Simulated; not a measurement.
# ZnO (P6_3mc): the host for defect calculations, part 2 of 3

Before any defect goes in: ZnO (P6_3mc) at rest, and how it screens a charge.

Plane-wave PAW DFT, r2SCAN; relaxation of the host's cell and atoms; PAW set soft_1 (the session's first sound run).

So far. Step 3 (Dielectric tensors of the host): The principal values of the electronic dielectric tensor are 5.30, 5.30 and 5.34. The principal values of the static dielectric tensor are 10.11, 10.11 and 10.97.

**4. Defect free supercell relaxed in its symmetry**

This cell, the one that will hold the defects, is built from the relaxed host. Its coarser k-points can move the atoms a little, so it is relaxed from the symmetric sites, as the reference for the test of stability.

This step: plane-wave PAW DFT, r2SCAN; relaxation of the defect-free supercell in its symmetry; PAW set soft_1.

System of this step: ZnO (P6_3mc). The cell holds 72 atoms: 36 Zn and 36 O. Cell: a = 9.705 Å, b = 9.705 Å, c = 10.424 Å, α = 90.0°, β = 90.0°, γ = 120.0°.

The input, pristine.symmetric/input.yaml:

```yaml
crystal:
  lattice:
    - [9.7046860791, 0.0, 0.0]
    - [-4.8523430396, 8.4045046803, 0.0]
    - [0.0, 0.0, 10.4244164997]
  atoms:
    - { symbol: Zn, position: [0.2222222222, 0.1111111111, 0.2502087556] }
    - { symbol: Zn, position: [0.1111111111, 0.2222222222, 0.0002087556] }
    - { symbol: O, position: [0.2222222222, 0.1111111111, 0.4399462444] }
    - { symbol: O, position: [0.1111111111, 0.2222222222, 0.1899462443] }
    - { symbol: Zn, position: [0.2222222222, 0.1111111111, 0.7502087556] }
    - { symbol: Zn, position: [0.1111111111, 0.2222222222, 0.5002087556] }
    - { symbol: O, position: [0.2222222222, 0.1111111111, 0.9399462444] }
    - { symbol: O, position: [0.1111111111, 0.2222222222, 0.6899462444] }
    - { symbol: Zn, position: [0.2222222222, 0.4444444444, 0.2502087556] }
    - { symbol: Zn, position: [0.1111111111, 0.5555555556, 0.0002087556] }
    - { symbol: O, position: [0.2222222222, 0.4444444444, 0.4399462444] }
    - { symbol: O, position: [0.1111111111, 0.5555555556, 0.1899462443] }
    - { symbol: Zn, position: [0.2222222222, 0.4444444444, 0.7502087556] }
    - { symbol: Zn, position: [0.1111111111, 0.5555555556, 0.5002087556] }
    - { symbol: O, position: [0.2222222222, 0.4444444444, 0.9399462444] }
    - { symbol: O, position: [0.1111111111, 0.5555555556, 0.6899462444] }
    - { symbol: Zn, position: [0.2222222222, 0.7777777778, 0.2502087556] }
    - { symbol: Zn, position: [0.1111111111, 0.8888888889, 0.0002087556] }
    - { symbol: O, position: [0.2222222222, 0.7777777778, 0.4399462444] }
    - { symbol: O, position: [0.1111111111, 0.8888888889, 0.1899462443] }
    - { symbol: Zn, position: [0.2222222222, 0.7777777778, 0.7502087556] }
    - { symbol: Zn, position: [0.1111111111, 0.8888888889, 0.5002087556] }
    - { symbol: O, position: [0.2222222222, 0.7777777778, 0.9399462444] }
    - { symbol: O, position: [0.1111111111, 0.8888888889, 0.6899462444] }
    - { symbol: Zn, position: [0.5555555556, 0.1111111111, 0.2502087556] }
    - { symbol: Zn, position: [0.4444444444, 0.2222222222, 0.0002087556] }
    - { symbol: O, position: [0.5555555556, 0.1111111111, 0.4399462444] }
    - { symbol: O, position: [0.4444444444, 0.2222222222, 0.1899462443] }
    - { symbol: Zn, position: [0.5555555556, 0.1111111111, 0.7502087556] }
    - { symbol: Zn, position: [0.4444444444, 0.2222222222, 0.5002087556] }
    - { symbol: O, position: [0.5555555556, 0.1111111111, 0.9399462444] }
    - { symbol: O, position: [0.4444444444, 0.2222222222, 0.6899462444] }
    - { symbol: Zn, position: [0.5555555556, 0.4444444444, 0.2502087556] }
    - { symbol: Zn, position: [0.4444444444, 0.5555555556, 0.0002087556] }
    - { symbol: O, position: [0.5555555556, 0.4444444444, 0.4399462444] }
    - { symbol: O, position: [0.4444444444, 0.5555555556, 0.1899462443] }
    - { symbol: Zn, position: [0.5555555556, 0.4444444444, 0.7502087556] }
    - { symbol: Zn, position: [0.4444444444, 0.5555555556, 0.5002087556] }
    - { symbol: O, position: [0.5555555556, 0.4444444444, 0.9399462444] }
    - { symbol: O, position: [0.4444444444, 0.5555555556, 0.6899462444] }
    - { symbol: Zn, position: [0.5555555556, 0.7777777778, 0.2502087556] }
    - { symbol: Zn, position: [0.4444444444, 0.8888888889, 0.0002087556] }
    - { symbol: O, position: [0.5555555556, 0.7777777778, 0.4399462444] }
    - { symbol: O, position: [0.4444444444, 0.8888888889, 0.1899462443] }
    - { symbol: Zn, position: [0.5555555556, 0.7777777778, 0.7502087556] }
    - { symbol: Zn, position: [0.4444444444, 0.8888888889, 0.5002087556] }
    - { symbol: O, position: [0.5555555556, 0.7777777778, 0.9399462444] }
    - { symbol: O, position: [0.4444444444, 0.8888888889, 0.6899462444] }
    - { symbol: Zn, position: [0.8888888889, 0.1111111111, 0.2502087556] }
    - { symbol: Zn, position: [0.7777777778, 0.2222222222, 0.0002087556] }
    - { symbol: O, position: [0.8888888889, 0.1111111111, 0.4399462444] }
    - { symbol: O, position: [0.7777777778, 0.2222222222, 0.1899462443] }
    - { symbol: Zn, position: [0.8888888889, 0.1111111111, 0.7502087556] }
    - { symbol: Zn, position: [0.7777777778, 0.2222222222, 0.5002087556] }
    - { symbol: O, position: [0.8888888889, 0.1111111111, 0.9399462444] }
    - { symbol: O, position: [0.7777777778, 0.2222222222, 0.6899462444] }
    - { symbol: Zn, position: [0.8888888889, 0.4444444444, 0.2502087556] }
    - { symbol: Zn, position: [0.7777777778, 0.5555555556, 0.0002087556] }
    - { symbol: O, position: [0.8888888889, 0.4444444444, 0.4399462444] }
    - { symbol: O, position: [0.7777777778, 0.5555555556, 0.1899462443] }
    - { symbol: Zn, position: [0.8888888889, 0.4444444444, 0.7502087556] }
    - { symbol: Zn, position: [0.7777777778, 0.5555555556, 0.5002087556] }
    - { symbol: O, position: [0.8888888889, 0.4444444444, 0.9399462444] }
    - { symbol: O, position: [0.7777777778, 0.5555555556, 0.6899462444] }
    - { symbol: Zn, position: [0.8888888889, 0.7777777778, 0.2502087556] }
    - { symbol: Zn, position: [0.7777777778, 0.8888888889, 0.0002087556] }
    - { symbol: O, position: [0.8888888889, 0.7777777778, 0.4399462444] }
    - { symbol: O, position: [0.7777777778, 0.8888888889, 0.1899462443] }
    - { symbol: Zn, position: [0.8888888889, 0.7777777778, 0.7502087556] }
    - { symbol: Zn, position: [0.7777777778, 0.8888888889, 0.5002087556] }
    - { symbol: O, position: [0.8888888889, 0.7777777778, 0.9399462444] }
    - { symbol: O, position: [0.7777777778, 0.8888888889, 0.6899462444] }
basis:
  ecutwfc: 500
  xc_grid: 2
hamiltonian:
  xc: r2scan
  pseudopotentials: { kind: paw, paw: { folder: soft_1 } }
kpoints:
  mp_grid: { grid: [1, 1, 1] }
scf:
  occupations: { method: fermi_dirac, width: 0.01 }
  max_iter: 100
  lower_state_search: "off"
output:
  forces: true
relax:
  f_tol: 0.015
  max_steps: 60
  escape_saddle: false
checkpoint:
  write: "../pristine.symmetric.run"
  compress: false
  write_wavefunctions: false
  write_every: 100000
```

Command:

```
$ dft run input.yaml --threads 32 --pin off --max-ram 84787MiB --backend cuda --events-out ev --progress --plain --runs-dir out --max-vram 78GiB
```

Numbers of over 12 decimals in the logs are rounded to 6 here.

The program printed:

```text
[...]
device memory: the entry about to start is reckoned to put 3.9 GiB on a device that reports 174.2 GiB free (of which the cap on the GPU budget leaves the run 78.0 GiB)
GPU FFT provider: cuFFT
GPU libraries: cuBLAS 13.8.1, cuFFT 12.4.0, cuSOLVER 12.3.2
GPU matrix products: emulated (plane waves: as basis.precision tells), large ones in fixed point in workspaces of 1.00 GiB
Crystal: 72 atoms, lattice volume = 850.248 Å³
Basis set: ecut = 500 eV, 21561 PW (Γ), exchange–correlation on 144×144×160 points (8 copies of the dense FFT grid, shifted against one another)
Bands: 396, of which v1, the nominal top of the filled ones, is band 324 counted from 1 (323 counted from 0)
Symmetry: 216 space group operations
[...]
k-points: 1
[...]
GPU buffer pool allocated for 414720 grid points (all kernels)
GPU transforms: local potential and band sums: pruned to the plane-wave sphere, on 72×72×80
[...]
SCF iter   1: F=-140183.271781 eV  HF=-140233.383484 eV  |Δ(HF+E_count)|=         —  Δρ=1.25e-1  dr2=6.94e1  dr2_τ=1.73e0  Hψ=1573
[...]
SCF iter   3: F=-140214.532046 eV  HF=-140215.388683 eV  |Δ(HF+E_count)|=   7.22e-1  Δρ=2.17e-2  dr2=3.17e0  dr2_τ=7.28e-2  Hψ=733
automatic band count: iteration 3 solves 375 bands in place of 396: the levels show a gap, and the empty bands left out lie too high to hold charge; the band table lists the bands solved (type scf.n_extra_bands for more)
SCF iter   4: F=-140215.535291 eV  HF=-140215.387920 eV  |Δ(HF+E_count)|=   7.63e-4  Δρ=8.27e-3  dr2=2.79e-1  dr2_τ=1.07e-2  Hψ=634
[...]
SCF iter   9: F=-140215.578343 eV  HF=-140215.578343 eV  |Δ(HF+E_count)|=   4.20e-6  Δρ=8.33e-6  dr2=4.45e-7  dr2_τ=2.15e-8  Hψ=1293
SCF 1 converged in 9 iterations: F = -140215.578343 eV  dr2 = 4.45e-7
[...]
relax step   1: F+E_penalty+E_count = -140215.57834341 eV  Δ(F+E_penalty+E_count) = +0.000e0 eV  max|allowed force component| = 1.324e-2 eV/Å  Δτ_max = 0.0000 Å  (9 SCF iters, dr2 threshold 5.63e-6 eV, accepted)
[...]
SCF iter   3: F=-140215.578344 eV  HF=-140215.578344 eV  |Δ(HF+E_count)|=   5.35e-8  Δρ=2.59e-6  dr2=4.61e-8  dr2_τ=1.65e-9  Hψ=1006
SCF 2 converged in 3 iterations: F = -140215.578344 eV  dr2 = 4.61e-8
relax step   2: F+E_penalty+E_count = -140215.57834351 eV  Δ(F+E_penalty+E_count) = -9.767e-8 eV  max|allowed force component| = 1.325e-2 eV/Å  Δτ_max = 0.0000 Å  (3 SCF iters, accepted)
[...]
SCF iter   2: F=-140215.578344 eV  HF=-140215.578344 eV  |Δ(HF+E_count)|=   4.39e-9  Δρ=1.18e-6  dr2=1.52e-8  dr2_τ=4.22e-10  Hψ=1012
SCF 3 converged in 2 iterations: F = -140215.578344 eV  dr2 = 1.52e-8
SCF converged after 2 iterations
Free energy (F): -140215.578344 eV
[...]
Internal energy: -140215.578344 eV  (E = F + TS)
E sigma→0 (E₀):  -140215.578344 eV
Fermi energy:    7.568908 eV
[...]
--- Forces (eV/Å), atoms counted from 1 ---
  atom   1  Zn    -0.00000000     0.00000000     0.01351164
  atom   2  Zn     0.00000000    -0.00000000     0.01351164
  atom   3  O     -0.00000000     0.00000000    -0.01299388
  atom   4  O      0.00000000    -0.00000000    -0.01299388
  atom   5  Zn    -0.00000000     0.00000000     0.01351164
  atom   6  Zn     0.00000000    -0.00000000     0.01351164
  [... 66 more lines of this table ...]
  max |Σ_I F_I| component: 1.86e-2 eV/Å
--- Relaxed structure (2 steps of the walk, 2 accepted, 0 SCFs on fresh bases) ---
  F+E_penalty+E_count = -140215.57834351 eV   max|allowed force component| = 1.325e-2 eV/Å
  atoms:
    - { symbol: Zn, position: [0.222222, 0.111111, 0.2502087556] }
    - { symbol: Zn, position: [0.111111, 0.222222, 0.000209] }
    - { symbol: O, position: [0.222222, 0.111111, 0.439946] }
    - { symbol: O, position: [0.111111, 0.222222, 0.189946] }
    - { symbol: Zn, position: [0.222222, 0.111111, 0.7502087556] }
    - { symbol: Zn, position: [0.111111, 0.222222, 0.5002087556] }
  [... 66 more lines of this table ...]
```

The job ended after 2.1 s (1 × NVIDIA GB200 with 32 threads of Arm Neoverse V2, shared host; peak memory 1.3 GiB; 5.8 s of CPU time).

No atom moved by 0.005 Å in the relaxation.

**5. Defect free supercell relaxed from displaced atoms**

This step: plane-wave PAW DFT, r2SCAN; relaxation of the defect-free supercell from random displacements, a test of the host's stability; PAW set soft_1.

pristine.rattled/input.yaml, as its differences from pristine.symmetric/input.yaml of step 4:

```diff
@@ -94,6 +94,6 @@
   f_tol: 0.015
-  max_steps: 60
-  escape_saddle: false
+  max_steps: 120
+  random_displacement: { amplitude: 0.06, seed: 1022 }
 checkpoint:
-  write: "../pristine.symmetric.run"
+  write: "../pristine.rattled.run"
   compress: false
```

The program printed:

```text
[...]
Crystal: 72 atoms, lattice volume = 850.248 Å³
Basis set: ecut = 500 eV, 21561 PW (Γ), exchange–correlation on 144×144×160 points (8 copies of the dense FFT grid, shifted against one another)
Bands: 396, of which v1, the nominal top of the filled ones, is band 324 counted from 1 (323 counted from 0)
Symmetry: 1 space group operations
k-points: 1
[...]
SCF iter   1: F=-140181.829087 eV  HF=-140231.732005 eV  |Δ(HF+E_count)|=         —  Δρ=1.24e-1  dr2=6.92e1  dr2_τ=1.77e0  Hψ=1577
[...]
SCF iter   3: F=-140212.991684 eV  HF=-140213.881850 eV  |Δ(HF+E_count)|=   6.72e-1  Δρ=2.17e-2  dr2=3.14e0  dr2_τ=7.31e-2  Hψ=733
[...]
SCF 1 converged in 10 iterations: F = -140214.054271 eV  dr2 = 2.10e-6
[...]
relax step   1: F+E_penalty+E_count = -140214.05427105 eV  Δ(F+E_penalty+E_count) = +0.000e0 eV  max|allowed force component| = 1.220e0 eV/Å  Δτ_max = 0.0000 Å  (10 SCF iters, dr2 threshold 5.63e-6 eV, accepted)
[...]
relax step   2: F+E_penalty+E_count = -140214.93629206 eV  Δ(F+E_penalty+E_count) = -8.820e-1 eV  max|allowed force component| = 8.487e-1 eV/Å  Δτ_max = 0.0356 Å  (6 SCF iters, dr2 threshold 9.31e-5 eV, accepted)
relax step   3: F+E_penalty+E_count = -140215.57809472 eV  Δ(F+E_penalty+E_count) = -6.418e-1 eV  max|allowed force component| = 1.731e-2 eV/Å  Δτ_max = 0.0581 Å  (7 SCF iters, dr2 threshold 4.50e-5 eV, accepted)
relax step   4: F+E_penalty+E_count = -140215.57809698 eV  Δ(F+E_penalty+E_count) = -2.260e-6 eV  max|allowed force component| = 1.758e-2 eV/Å  Δτ_max = 0.0000 Å  (5 SCF iters, accepted)
[...]
SCF iter   2: F=-140215.576233 eV  HF=-140215.576297 eV  |Δ(HF+E_count)|=   2.60e-3  Δρ=4.48e-4  dr2=6.30e-4  dr2_τ=1.90e-5  Hψ=769
[...]
SCF iter   7: F=-140215.578835 eV  HF=-140215.578835 eV  |Δ(HF+E_count)|=   2.24e-9  Δρ=1.26e-6  dr2=1.40e-8  dr2_τ=4.41e-10  Hψ=1303
SCF 5 converged in 7 iterations: F = -140215.578835 eV  dr2 = 1.40e-8
[...]
relax step   5: F+E_penalty+E_count = -140215.57883505 eV  Δ(F+E_penalty+E_count) = -7.381e-4 eV  max|allowed force component| = 6.011e-4 eV/Å  Δτ_max = 0.0068 Å  (7 SCF iters, accepted)
[...]
SCF iter   1: F=-140215.578835 eV  HF=-140215.578835 eV  |Δ(HF+E_count)|=         —  Δρ=1.26e-6  dr2=1.40e-8  dr2_τ=4.40e-10  Hψ=1449
[...]
SCF iter   2: F=-140215.578835 eV  HF=-140215.578835 eV  |Δ(HF+E_count)|=   1.43e-9  Δρ=6.47e-7  dr2=5.05e-9  dr2_τ=9.55e-11  Hψ=1012
SCF 6 converged in 2 iterations: F = -140215.578835 eV  dr2 = 5.05e-9
SCF converged after 2 iterations
Free energy (F): -140215.578835 eV
[...]
Internal energy: -140215.578835 eV  (E = F + TS)
E sigma→0 (E₀):  -140215.578835 eV
Fermi energy:    7.568306 eV
[...]
--- Forces (eV/Å), atoms counted from 1 ---
  atom   1  Zn    -0.00030444    -0.00005305    -0.00012082
  atom   2  Zn    -0.00044811     0.00031178     0.00022061
  atom   3  O      0.00014248    -0.00019603    -0.00009177
  atom   4  O     -0.00017934     0.00004186     0.00018653
  atom   5  Zn    -0.00021176    -0.00033052     0.00043002
  atom   6  Zn     0.00013070    -0.00015517     0.00002024
  [... 66 more lines of this table ...]
  max |Σ_I F_I| component: 6.74e-3 eV/Å
--- Relaxed structure (5 steps of the walk, 5 accepted, 0 SCFs on fresh bases) ---
  F+E_penalty+E_count = -140215.57883505 eV   max|allowed force component| = 6.011e-4 eV/Å
  atoms:
    - { symbol: Zn, position: [0.222060, 0.111604, 0.250550] }
    - { symbol: Zn, position: [0.110919, 0.222673, 0.000532] }
    - { symbol: O, position: [0.222029, 0.111622, 0.440091] }
    - { symbol: O, position: [0.110932, 0.222693, 0.190074] }
    - { symbol: Zn, position: [0.222033, 0.111628, 0.750521] }
    - { symbol: Zn, position: [0.110895, 0.222717, 0.500542] }
  [... 66 more lines of this table ...]
```

It took 4.2 s on 1 × NVIDIA GB200 with 32 threads; peak memory 1.2 GiB; 13 s of CPU time.

Step by step:

```
step  energy less that of the first step (eV)  largest force component (eV/Å)
   1                                   0.0000                          1.2204
   2                                  -0.8820                          0.8487
   3                                  -1.5238                          0.0173
   4                                  -1.5238                          0.0176
   5                                  -1.5246                          0.0006
```

The relaxation ends 21 meV an atom lower than the displaced start, with a largest force component of 6.0e-4 eV/Å.

**6. Host on a dense mesh**

This step: plane-wave PAW DFT, r2SCAN; single point of the defect-free host, a test of the k-point sampling; PAW set soft_1.

System of this step: ZnO (P6_3mc). The structure is hexagonal, space group P6_3mc (No. 186). The conventional cell has a = 3.235 Å, b = 3.235 Å, c = 5.212 Å, α = 90.00°, β = 90.00°, γ = 120.00°. Zn has 4 O at 1.97 to 1.98 Å nearest. Nearest to O lie 4 Zn at 1.97 to 1.98 Å. Farther neighbours and most contacts between anions are not listed.

The input, dense/input.yaml:

```yaml
crystal:
  lattice:
    - [3.2348953597, 0.0, 0.0]
    - [-1.6174476799, 2.8015015601, 0.0]
    - [0.0, 0.0, 5.2122082498]
  atoms:
    - { symbol: Zn, position: [0.6666666667, 0.3333333333, 0.5004175113] }
    - { symbol: Zn, position: [0.3333333333, 0.6666666667, 0.0004175113] }
    - { symbol: O, position: [0.6666666667, 0.3333333333, 0.8798924887] }
    - { symbol: O, position: [0.3333333333, 0.6666666667, 0.3798924887] }
basis:
  ecutwfc: 500
  xc_grid: 2
hamiltonian:
  xc: r2scan
  pseudopotentials: { kind: paw, paw: { folder: soft_1 } }
kpoints:
  mp_grid: { grid: [10, 10, 6] }
scf:
  occupations: { method: fermi_dirac, width: 0.01 }
  max_iter: 100
  lower_state_search: "off"
checkpoint:
  write: "../dense.run"
  compress: false
  write_wavefunctions: false
  write_every: 100000
```

The program printed:

```text
[...]
GPU FFT provider: cuFFT
GPU libraries: cuBLAS 13.8.1, cuFFT 12.4.0, cuSOLVER 12.3.2
[...]
Crystal: 4 atoms, lattice volume = 47.236 Å³
Basis set: ecut = 500 eV, 1165 PW (Γ), exchange–correlation on 48×48×80 points (8 copies of the dense FFT grid, shifted against one another)
Bands: 22, of which v1, the nominal top of the filled ones, is band 18 counted from 1 (17 counted from 0)
Symmetry: 12 space group operations
[...]
k-points: 56 of 600 (time reversal used)
[...]
GPU buffer pool allocated for 23040 grid points (all kernels)
[...]
SCF iter   1: F=-7788.065179 eV  HF=-7790.851699 eV  |Δ(HF+E_count)|=         —  Δρ=1.24e-1  dr2=3.82e0  dr2_τ=8.82e-2  Hψ=6256
[...]
SCF iter   9: F=-7789.864841 eV  HF=-7789.864841 eV  |Δ(HF+E_count)|=   2.05e-7  Δρ=6.57e-6  dr2=1.73e-8  dr2_τ=8.48e-10  Hψ=3317
SCF 1 converged in 9 iterations: F = -7789.864841 eV  dr2 = 1.73e-8
[...]
SCF converged after 9 iterations
Free energy (F): -7789.864841 eV
[...]
Internal energy: -7789.864841 eV  (E = F + TS)
E sigma→0 (E₀):  -7789.864841 eV
Fermi energy:    7.539017 eV
[...]
```

Elapsed: 1.2 s, on 1 × NVIDIA GB200 with 32 threads; peak memory 0.97 GiB.

**7. Defect free supercell at the zone centre**

The supercell is run at the zone centre, to see how far that sampling misses the dense mesh.

System of this step: ZnO (P6_3mc). The cell holds 72 atoms: 36 Zn and 36 O. Its edges and angles: a = 9.705 Å, b = 9.705 Å, c = 10.424 Å, α = 90.0°, β = 90.0°, γ = 120.0°.

pristine.sampling_gamma/input.yaml, as its differences from pristine.rattled/input.yaml of step 5:

```diff
@@ -90,10 +90,4 @@
   lower_state_search: "off"
-output:
-  forces: true
-relax:
-  f_tol: 0.015
-  max_steps: 120
-  random_displacement: { amplitude: 0.06, seed: 1022 }
 checkpoint:
-  write: "../pristine.rattled.run"
+  write: "../pristine.sampling_gamma.run"
   compress: false
```

The program printed:

```text
[...]
GPU FFT provider: cuFFT
GPU libraries: cuBLAS 13.8.1, cuFFT 12.4.0, cuSOLVER 12.3.2
[...]
Crystal: 72 atoms, lattice volume = 850.248 Å³
Basis set: ecut = 500 eV, 21561 PW (Γ), exchange–correlation on 144×144×160 points (8 copies of the dense FFT grid, shifted against one another)
Bands: 396, of which v1, the nominal top of the filled ones, is band 324 counted from 1 (323 counted from 0)
Symmetry: 216 space group operations
[...]
k-points: 1
[...]
GPU buffer pool allocated for 414720 grid points (all kernels)
[...]
SCF iter   1: F=-140183.271652 eV  HF=-140233.383517 eV  |Δ(HF+E_count)|=         —  Δρ=1.25e-1  dr2=6.94e1  dr2_τ=1.73e0  Hψ=1573
[...]
SCF iter  10: F=-140215.578344 eV  HF=-140215.578344 eV  |Δ(HF+E_count)|=   9.29e-8  Δρ=1.12e-6  dr2=1.24e-8  dr2_τ=5.76e-10  Hψ=991
SCF 1 converged in 10 iterations: F = -140215.578344 eV  dr2 = 1.24e-8
[...]
SCF converged after 10 iterations
Free energy (F): -140215.578344 eV
[...]
Internal energy: -140215.578344 eV  (E = F + TS)
E sigma→0 (E₀):  -140215.578344 eV
Fermi energy:    7.568913 eV
[...]
```

Run time: 1.3 s. Hardware: 1 × NVIDIA GB200 with 32 threads; peak memory 1.1 GiB.

(Continued in part 3 of 3.)

[Logs are printed without paths, hosts, clocks, repeated set-up lines and the standing remarks that a program may print on its own settings, such as how far it seeks lower states.]

[Hosts, paths, dates, database ids (printed as entryN), source tags and the programs' standing remarks are cut or masked in the printed files.]

[Runs of the host that timed out are not shown.]

[For some hosts the program warned that the k-mesh of the response run may be too coarse for force constants and the static dielectric constant; such warnings are not always shown.]

[The program warned that the k-mesh of a response run behind this text may be too coarse: force constants, and the static dielectric constant and all else formed from them, are not shown converged.]
